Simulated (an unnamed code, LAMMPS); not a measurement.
# Amorphous 32Ga2O3-68GeO2 (mol %) (69 atoms): support functions against a reference

Aim: test how closely localised support functions follow the reference on amorphous 32Ga2O3-68GeO2 (mol %) (69 atoms), and at what cost. A setting counts as converged where the r.m.s. difference of forces stays under 1 % of the r.m.s. force.

Main program and level: unnamed code; Kohn-Sham DFT, PBE, PAW (set soft_2), plane waves.

### 1. Set-up

The cell holds 69 atoms: 12 Ga, 13 Ge and 44 O. Its edges and angles: a = 9.383 Å, b = 9.383 Å, c = 9.383 Å, α = 90.0°, β = 90.0°, γ = 90.0°. 69 atoms (12 Fe, 13 Ge, 44 O) placed at random at 4.74 g/cm³, melted at 5000 K for 10 ps at fixed volume with the Morse and Coulomb pair potential with partial charges (Pedone, Malavasi, Menziani, Cormack and Segre, J. Phys. Chem. B 110, 11780 (2006)). Quenched from 5000 K to 300 K at 20 K/ps and fixed volume, held 5 ps, then minimised at fixed cell. Then Fe was replaced by Ga and the cell scaled by 1.006 (the potential has no terms for the new elements, so the cell is a start for a DFT relaxation).

Limits known from the start: The quench rate of 20 K/ps far exceeds what a furnace or splat quench reaches, so expect more defects and frozen-in strain than in a real sample. The starting topology of bonds comes from the classical model, and needn't be the one that DFT or experiment would give. The Brillouin zone is sampled at Γ only, in a cell whose shortest periodic width is 9 Å.

### 2. How the cell was made

A classical potential makes the cell.

This step: classical MD, Morse and Coulomb pair potential with partial charges (Pedone, Malavasi, Menziani, Cormack and Segre, J. Phys. Chem. B 110, 11780 (2006)) (LAMMPS 22 Jul 2025 - Update 4).

Contents of in.lmp:

```
# melt-quench of Fe12Ge13O44
units metal
atom_style charge
boundary p p p
region box block 0 9.3273 0 9.3273 0 9.3273
create_box 3 box
mass 1 55.8450   # Fe
mass 2 72.6300   # Ge
mass 3 15.9990   # O
create_atoms 1 random 12 177685 NULL overlap 1.5 maxtry 2000
create_atoms 2 random 13 177692 NULL overlap 1.5 maxtry 2000
create_atoms 3 random 44 177699 NULL overlap 1.5 maxtry 2000
pair_style hybrid/overlay pedone 5.5 coul/long 8.0
pair_coeff * * coul/long
pair_coeff 1 3 pedone 0.418981 1.620376 2.382183 2   # Fe-O
pair_coeff 2 3 pedone 0.158118 2.294230 2.261313 5   # Ge-O
pair_coeff 3 3 pedone 0.042395 1.379316 3.618701 22   # O-O
set type 1 charge 1.8
set type 2 charge 2.4
set type 3 charge -1.2
kspace_style pppm 1.0e-4
neigh_modify delay 0 every 1 check yes
thermo_style custom step time temp pe press density
thermo_modify norm yes
timestep 0.002
thermo 100
min_style cg
minimize 1e-4 1e-4 200 2000
reset_timestep 0
velocity all create 5000 177686 mom yes dist gaussian
fix lim all nve/limit 0.05
fix lan all langevin 5000 5000 0.2 177687 zero yes
thermo 500
run 1000 post no
# [... 10 lines left out ...]
thermo 1250
fix md all nvt temp 300 300 0.2
run 2500 post no
unfix md
thermo 100
min_style cg
minimize 0 1e-3 2000 20000
write_dump all custom glass.dump id type xs ys zs modify sort id
```

On the command line:

```console
$ lmp -in in.lmp -log none -nocite
```

The log of the run:

```text
LAMMPS (22 Jul 2025 - Update 4)
Created orthogonal box = (0 0 0) to (9.3273 9.3273 9.3273)
Created 12 atoms
Created 13 atoms
Created 44 atoms
PPPM initialization ...
  G vector (1/distance) = 0.37987185
  grid = 10 10 10
  estimated relative force accuracy = 7.2703559e-05
   Step          Time           Temp          PotEng         Press         Density
         0   0              0             -4.4883457      791486.98      4.7440388
        75   0.15           0             -14.962017     -60506.424      4.7440388
Minimization stats:
  Stopping criterion = energy tolerance
  Energy initial, next-to-last, final =
     -4.48834567509201  -14.9606213746844   -14.962016591591
  Force two-norm initial, final = 240.51272 1.9999437
  Iterations, force evaluations = 75 107
   Step          Time           Temp          PotEng         Press         Density
         0   0              5000          -14.962017     -2657.5627      4.7440388
       500   1              2373.0201     -14.70324      -5430.1669      4.7440388
      1000   2              2380.0435     -14.675107     -10918.003      4.7440388
   Step          Time           Temp          PotEng         Press         Density
[... 2 lines left out ...]
      2499   4.998          4234.6876     -14.339865      86390.9        4.7440388
      3332   6.664          5543.5243     -14.284071      73575.411      4.7440388
      4165   8.33           5897.0254     -14.192233      140089.3       4.7440388
      4998   9.996          4855.4067     -14.239821      101453.54      4.7440388
      5831   11.662         4349.7751     -14.286014      128105.15      4.7440388
[... 1 line left out ...]
   Step          Time           Temp          PotEng         Press         Density
[... 12 lines left out ...]
   Step          Time           Temp          PotEng         Press         Density
[... 2 lines left out ...]
    125000   250            297.4863      -15.069672     -61861.24       4.7440388
    126000   252            286.12071     -15.071389     -86049.913      4.7440388
   Step          Time           Temp          PotEng         Press         Density
    126000   252            286.12071     -15.071389     -86049.913      4.7440388
    126014   252.028        286.12071     -15.11042      -83223.541      4.7440388
Minimization stats:
  Stopping criterion = linesearch alpha is zero
  Energy initial, next-to-last, final =
     -15.0713889235556  -15.1104202112686  -15.1104202112686
  Force two-norm initial, final = 9.8330604 0.49824301
  Iterations, force evaluations = 14 63
```

### 3. Plane-wave single point

The first run uses the default basis; a harder plane-wave run follows as the reference for the support functions.

Contents of input.yaml:

```yaml
crystal:
  lattice:
    - [9.38326, 0.0, 0.0]
    - [0.0, 9.38326, 0.0]
    - [0.0, 0.0, 9.38326]
  atoms:
    - { symbol: Ga, position: [0.31252, 0.1619, 0.84962] }
    - { symbol: Ga, position: [0.92661, 0.27167, 0.84763] }
    - { symbol: Ga, position: [0.78601, 0.81624, 0.55241] }
    - { symbol: Ga, position: [0.47655, 0.62189, 0.60724] }
    - { symbol: Ga, position: [0.72128, 0.40924, 0.64422] }
    - { symbol: Ga, position: [0.27881, 0.56842, 0.2507] }
    - { symbol: Ga, position: [0.02191, 0.92959, 0.74773] }
    - { symbol: Ga, position: [0.53118, 0.36889, 0.3343] }
    - { symbol: Ga, position: [0.26082, 0.49297, 0.87757] }
    - { symbol: Ga, position: [0.55032, 0.06316, 0.17907] }
    - { symbol: Ga, position: [0.83132, 0.92226, 0.1628] }
    - { symbol: Ga, position: [0.38547, 0.84465, 0.90543] }
    - { symbol: Ge, position: [0.06232, 0.71792, 0.04375] }
    - { symbol: Ge, position: [0.62201, 0.68794, 0.29383] }
    - { symbol: Ge, position: [0.91296, 0.57352, 0.33335] }
    - { symbol: Ge, position: [0.03247, 0.59687, 0.6842] }
    - { symbol: Ge, position: [0.06635, 0.33142, 0.15001] }
    - { symbol: Ge, position: [0.23967, 0.82869, 0.4954] }
    - { symbol: Ge, position: [0.68042, 0.02649, 0.84493] }
    - { symbol: Ge, position: [0.58921, 0.36591, 0.97413] }
    - { symbol: Ge, position: [0.91619, 0.13874, 0.4642] }
    - { symbol: Ge, position: [0.73249, 0.67929, 0.87815] }
    - { symbol: Ge, position: [0.19296, 0.99246, 0.16842] }
    - { symbol: Ge, position: [0.23206, 0.31824, 0.53848] }
    - { symbol: Ge, position: [0.49172, 0.07034, 0.56491] }
    - { symbol: O, position: [0.91503, 0.45205, 0.73947] }
    - { symbol: O, position: [0.93269, 0.97038, 0.54948] }
    - { symbol: O, position: [0.66485, 0.5964, 0.71738] }
    - { symbol: O, position: [0.08492, 0.20629, 0.51899] }
    - { symbol: O, position: [0.30254, 0.37297, 0.37495] }
    - { symbol: O, position: [0.52154, 0.12625, 0.38864] }
    - { symbol: O, position: [0.87045, 0.76583, 0.74772] }
    - { symbol: O, position: [0.85699, 0.07509, 0.3016] }
    - { symbol: O, position: [0.92529, 0.33837, 0.03656] }
    - { symbol: O, position: [0.20101, 0.91992, 0.33972] }
    - { symbol: O, position: [0.12476, 0.77172, 0.62862] }
    - { symbol: O, position: [0.8771, 0.06255, 0.82049] }
    - { symbol: O, position: [0.59346, 0.85297, 0.21274] }
    - { symbol: O, position: [0.8242, 0.76403, 0.31804] }
    - { symbol: O, position: [0.08855, 0.62688, 0.87588] }
    - { symbol: O, position: [0.05502, 0.64354, 0.22056] }
    - { symbol: O, position: [0.86294, 0.72504, 0.01879] }
    - { symbol: O, position: [0.25956, 0.74076, 0.0599] }
    - { symbol: O, position: [0.37808, 0.92307, 0.57044] }
    - { symbol: O, position: [0.41851, 0.36119, 0.89556] }
    - { symbol: O, position: [0.6909, 0.28556, 0.83566] }
    - { symbol: O, position: [0.93774, 0.60607, 0.51532] }
    - { symbol: O, position: [0.62306, 0.83302, 0.87786] }
    - { symbol: O, position: [0.65288, 0.53802, 0.9791] }
    - { symbol: O, position: [0.56004, 0.2837, 0.13905] }
    - { symbol: O, position: [0.13893, 0.26308, 0.84942] }
    - { symbol: O, position: [0.20291, 0.44622, 0.08839] }
    - { symbol: O, position: [0.30851, 0.66823, 0.44175] }
    - { symbol: O, position: [0.20871, 0.96722, 0.83752] }
    - { symbol: O, position: [0.60494, 0.7327, 0.47775] }
    - { symbol: O, position: [0.04454, 0.90592, 0.08927] }
    - { symbol: O, position: [0.99729, 0.40356, 0.30706] }
    - { symbol: O, position: [0.37987, 0.66155, 0.78811] }
    - { symbol: O, position: [0.651, 0.00339, 0.64084] }
    - { symbol: O, position: [0.73144, 0.52324, 0.31549] }
    - { symbol: O, position: [0.18837, 0.46907, 0.64504] }
    - { symbol: O, position: [0.49135, 0.06597, 0.84482] }
    - { symbol: O, position: [0.13588, 0.16635, 0.16956] }
    - { symbol: O, position: [0.36115, 0.01571, 0.09523] }
    - { symbol: O, position: [0.48141, 0.57412, 0.2407] }
    - { symbol: O, position: [0.70828, 0.04209, 0.0355] }
    - { symbol: O, position: [0.35883, 0.20161, 0.6207] }
    - { symbol: O, position: [0.79725, 0.25758, 0.5365] }
    - { symbol: O, position: [0.53885, 0.43126, 0.53477] }
kpoints:
  mp_grid: { grid: [1, 1, 1] }
hamiltonian:
  xc: pbe
scf:
  occupations: { method: gaussian, width: 0.05 }
output:
  forces: true
  stress: true
  populations: intrinsic
  dos:
    method: { smearing: { sigma: 0.1 } }
    de: 0.1
    projected: { site_lists: { Ga: [Ga], Ge: [Ge], O: [O] } }
  eigenvalues: true
  write_density: true
  write_potential: true
  volumetric_format: npy
  elf: true
```

On the command line:

```console
$ dft run input.yaml --threads 4 --pin off --max-ram 15872MiB --backend cpu --events-out ev --progress --plain --runs-dir out
```

The log of the run:

```text
Engine: dft, aarch64-unknown-linux-gnu
Pseudopotentials: kind: paw
Pseudopotential: Ga, paw, valence charge 13, recommended cutoff 420 eV (normal), Ga.paw
Pseudopotential: Ge, paw, valence charge 14, recommended cutoff 420 eV (normal), Ge.paw
Pseudopotential: O, paw, valence charge 6, recommended cutoff 420 eV (normal), O.paw
[... 5 lines on functional and potentials left out ...]
Crystal: 69 atoms, lattice volume = 826.154 Å³
Basis set: ecut = 420 eV, 16135 PW (Γ), exchange–correlation on 128×128×128 points (8 copies of the dense FFT grid, shifted against one another)
Bands: 370, of which v1, the nominal top of the filled ones, is band 301 counted from 1 (300 counted from 0)
Symmetry: 1 space group operations
Space group: P1 (ITA 1), of the structure as read, at distance tolerance 9.4e-5 Å
k-points: 1
[... 7 lines on functional and potentials left out ...]
Initial density: superposition of atomic densities (neutral atoms: chi_scale 0, normalization atom), corrected by the library's trained network
Initial wavefunctions: pseudopotential atomic-orbital guess
Functional: x = pbe(κ = 0.804, μ = 0.219515), c = pbe(β = 0.066725)
SCF iter   1: F=—  HF=-126189.370614 eV  |F-HF|=—  |Δ(HF+E_count)|=         —  Δρ=3.37e-3  dr2=9.37e-2  ethr=1.77e-3  ⟨swp⟩=5.0  Hψ=1427  notcnv=0  defer=45
preconditioner: auto → Resta (q_TF=auto, 2.588 Å⁻¹)  ε∞=3.8  [insulator: Δε(μ)=0.800 eV  Ē_g=19.034 eV  σ=0.050 eV  W_gap=1.00  n_scr=250 (ndim 8)  ℏωp=31.7 eV  f_vac=0.086  D(μ)=0.00/eV (n_scr^D=0)  ε∞_Penn≈3.8]
SCF iter   2: F=—  HF=-126189.361850 eV  |F-HF|=—  |Δ(HF+E_count)|=   8.76e-3  Δρ=1.81e-3  dr2=1.68e-2  ethr=1.56e-5  ⟨swp⟩=2.0  Hψ=509  notcnv=0  defer=61
SCF iter   3: F=—  HF=-126189.362346 eV  |F-HF|=—  |Δ(HF+E_count)|=   4.97e-4  Δρ=7.72e-4  dr2=5.26e-3  ethr=2.79e-6  ⟨swp⟩=2.0  Hψ=525  notcnv=0  defer=61
SCF iter   4: F=—  HF=-126189.362693 eV  |F-HF|=—  |Δ(HF+E_count)|=   3.46e-4  Δρ=2.73e-4  dr2=5.80e-4  ethr=8.74e-7  ⟨swp⟩=2.0  Hψ=441  notcnv=0  defer=61
SCF iter   5: F=—  HF=-126189.362684 eV  |F-HF|=—  |Δ(HF+E_count)|=   8.89e-6  Δρ=1.23e-4  dr2=1.17e-4  ethr=9.63e-8  ⟨swp⟩=2.0  Hψ=526  notcnv=0  defer=61
SCF iter   6: F=—  HF=-126189.362729 eV  |F-HF|=—  |Δ(HF+E_count)|=   4.50e-5  Δρ=5.21e-5  dr2=2.14e-5  ethr=1.94e-8  ⟨swp⟩=2.0  Hψ=507  notcnv=0  defer=61
SCF iter   7: F=—  HF=-126189.363632 eV  |F-HF|=—  |Δ(HF+E_count)|=   9.03e-4  Δρ=1.76e-5  dr2=2.71e-6  ethr=3.56e-9  ⟨swp⟩=2.0  Hψ=609  notcnv=0  defer=61
SCF iter   8: F=—  HF=-126189.363634 eV  |F-HF|=—  |Δ(HF+E_count)|=   2.34e-6  Δρ=9.67e-6  dr2=7.49e-7  ethr=4.51e-10  ⟨swp⟩=2.0  Hψ=525  notcnv=0  defer=61
SCF iter   9: F=-126189.363634 eV  HF=-126189.363634 eV  |F-HF|=5.17e-8  |Δ(HF+E_count)|=   1.95e-7  Δρ=3.20e-6  dr2=8.72e-8  ethr=1.66e-11  ⟨swp⟩=12.0  Hψ=2929  notcnv=0
SCF 1 converged in 9 iterations: F = -126189.363634 eV  dr2 = 8.72e-8
  greatest PAW one-centre occupation: 0.999 electrons in one spin orbital (limit 2), on the Ge atom at site 12 (counted from 0), in its partial waves of l = 2
SCF converged after 9 iterations
Free energy (F): -126189.363634 eV
Harris-Foulkes:  -126189.363634 eV  (|F-HF|=5.17e-8)
Internal energy: -126189.363634 eV  (E = F + TS)
E sigma→0 (E₀):  -126189.363634 eV
Fermi energy:    7.035753 eV
--- Per-component energies (eV) ---
  E_band       = -3184.898662
  E_kinetic    = 10517.865830
  E_local      = -72733.723072  (includes V_loc(G=0)·N_el)
  E_nonlocal   = 12849.306899
  E_hartree    = 31359.503093
  E_xc         = -4989.667916
  E_vxc        = -5599.292122  (∫ρ·V_xc dr)
  E_paw        = -57298.590175  (= ΣΔE_a)
  E_vpaw       = -10938.159222  (= ΣTr[D̂ρ^β])
  E_aug_tail   = 0.110143  (compensation charges beyond the density's cutoff)
  E_ewald      = -45894.168435
  E_smearing   = -0.000000  (= −TS)
  E_closure    = -0.000000  (closes the sum)
  Σ components = -126189.363634   (vs F -126189.363634, Δ=0.00e0)
--- Forces (eV/Å), atoms counted from 1 ---
  atom   1  Ga    -0.96505239     0.12099542    -0.60024475
  atom   2  Ga     0.95884009     0.35258340     0.97802752
  atom   3  Ga     0.22573458    -0.16916386    -0.70668416
  atom   4  Ga     0.74618611    -0.15134853    -0.01047863
  atom   5  Ga     0.38347430     0.06817161     0.13855347
  atom   6  Ga    -0.42409931     0.09679511     0.07803894
  atom   7  Ga     0.07440460     0.26431372    -0.54116016
  atom   8  Ga    -0.59806596     0.60304951     0.55655347
  atom   9  Ga    -0.01452894    -0.17909254     0.15795094
  atom  10  Ga    -0.41778348    -0.80146900     0.38846353
  atom  11  Ga     0.00223495    -0.31832132     0.99700373
  atom  12  Ga    -1.05580676    -0.47381066    -0.29288562
  atom  13  Ge     0.02674538    -0.15714936     0.31265915
  atom  14  Ge     1.48515264     0.38366125     0.30386566
[...]
atom  68  O     -1.29052372     0.97143608     0.56251889
  atom  69  O      0.54683699     0.09661489     0.05601313
  max |Σ_I F_I| component: 9.64e-5 eV/Å
--- Stress (GPa, compression-positive) ---
       -4.379676      -1.502872      -0.665723
       -1.502872      -4.196494      -0.453803
       -0.665723      -0.453803      -2.299172
  P = ⅓ Tr σ = -3.6251 GPa (-36.251 kbar)
--- Band table (eV) ---
  k-point 0: bands = ["-18.0029", "-17.9832", "-17.9680", "-17.9221", [... 354 levels ...], "16.1733", "16.2251", "16.2535", "16.3061", "16.3810", "16.4171", "16.5099", "16.5610", "16.6254", "16.7074", "16.8116", "16.8970"]
--- intrinsic populations: 69 sites ---
  site symbol       q [e]
     0     Ga     12.0144
     1     Ga     11.9931
     2     Ga     11.9946
[...]
68      O      6.6715
  spilling = 0.000000 (of n_electrons = 602.000000)
```

Run time: 14 s. Hardware: 4 threads of Arm Neoverse V1, shared host; peak memory 1.2 GiB; 51 s of CPU time.

Numbers from this run:

* free energy: -126189.3636 eV
* free energy per atom: -1828.8314 eV/atom
* SCF cycles: 9
* pressure: -3.625 GPa
* r.m.s. force component: 0.8507 eV/Å
* longest force: 2.532 eV/Å
* Fermi energy: 7.036 eV
* gap (highest filled to lowest empty level): 0.7768 eV

The r.m.s. force component of 0.85 eV/Å sets the scale for the differences below.

### 4. Plane waves at 750 eV (750 eV)

A harder cutoff gives the support functions a reference with less basis error.

input.yaml, the sections that differ from step 3:

```yaml
output:
  forces: true
  eigenvalues: true
basis:
  ecutwfc: "750 eV"
# crystal, kpoints, hamiltonian, scf: as in step 3
```

The log of the run:

```text
[...]
Crystal: 69 atoms, lattice volume = 826.154 Å³
Basis set: ecut = 750 eV, 38497 PW (Γ), exchange–correlation on 180×180×180 points (8 copies of the dense FFT grid, shifted against one another)
Bands: 370, of which v1, the nominal top of the filled ones, is band 301 counted from 1 (300 counted from 0)
Symmetry: 1 space group operations
[...]
k-points: 1
[...]
SCF iter   1: F=—  HF=-126189.738727 eV  |F-HF|=—  |Δ(HF+E_count)|=         —  Δρ=3.56e-3  dr2=9.62e-2  ethr=1.77e-3  ⟨swp⟩=5.0  Hψ=1614  notcnv=0  defer=53
[...]
SCF iter   3: F=—  HF=-126189.731856 eV  |F-HF|=—  |Δ(HF+E_count)|=   1.25e-5  Δρ=8.41e-4  dr2=5.51e-3  ethr=2.99e-6  ⟨swp⟩=2.0  Hψ=541  notcnv=0  defer=40
automatic band count: iteration 3 solves 349 bands in place of 370: the levels show a gap, and the empty bands left out lie too high to hold charge; the band table lists the bands solved (type scf.n_extra_bands for more)
SCF iter   4: F=—  HF=-126189.732091 eV  |F-HF|=—  |Δ(HF+E_count)|=   2.35e-4  Δρ=3.06e-4  dr2=7.06e-4  ethr=9.16e-7  ⟨swp⟩=2.0  Hψ=525  notcnv=0  defer=40
SCF iter   5: F=—  HF=-126189.732043 eV  |F-HF|=—  |Δ(HF+E_count)|=   4.77e-5  Δρ=1.23e-4  dr2=1.18e-4  ethr=1.17e-7  ⟨swp⟩=2.0  Hψ=610  notcnv=0  defer=40
[...]
SCF iter   9: F=—  HF=-126189.733686 eV  |F-HF|=—  |Δ(HF+E_count)|=   2.36e-7  Δρ=3.56e-6  dr2=1.11e-7  ethr=1.28e-10  ⟨swp⟩=2.0  Hψ=609  notcnv=0  defer=40
SCF iter  10: F=-126189.733686 eV  HF=-126189.733686 eV  |F-HF|=1.00e-8  |Δ(HF+E_count)|=   9.16e-8  Δρ=1.49e-6  dr2=2.16e-8  ethr=1.66e-11  ⟨swp⟩=11.0  Hψ=1581  notcnv=0
SCF 1 converged in 10 iterations: F = -126189.733686 eV  dr2 = 2.16e-8
[...]
SCF converged after 10 iterations
Free energy (F): -126189.733686 eV
[...]
Internal energy: -126189.733686 eV  (E = F + TS)
E sigma→0 (E₀):  -126189.733686 eV
Fermi energy:    7.036053 eV
[...]
Σ components = -126189.733686   (vs F -126189.733686, Δ=0.00e0)
--- Forces (eV/Å), atoms counted from 1 ---
  atom   1  Ga    -0.96515891     0.12087443    -0.60052290
  atom   2  Ga     0.95863215     0.35316868     0.97898458
  atom   3  Ga     0.22592277    -0.16898250    -0.70582600
  atom   4  Ga     0.74731415    -0.15174816    -0.01121767
[...]
atom  69  O      0.54681488     0.09690278     0.05544118
  max |Σ_I F_I| component: 3.18e-5 eV/Å
--- Band table (eV) ---
[...]
```

Run time: 24 s. Hardware: 4 threads; peak memory 2.3 GiB; 91 s of CPU time.

Forces differ from the reference by 2.4 meV/Å r.m.s., 0.28 % of their size, well within a tolerance of 1 %; the energy by -5.4 meV/atom. It took roughly 1.7 times the reference's time (one timing each, with unlike analyses asked), in 10 cycles against 9.

(Part 1 of 3 ends here.)

[Long decimals in the printed logs are rounded to 6 places.]

[Logs are printed without paths, hosts, clocks, repeated set-up lines and the standing remarks that a program may print on its own settings, such as how far it seeks lower states.]

[Hosts, paths, dates, database ids (printed as entryN), source tags and the programs' standing remarks are cut or masked in the printed files.]
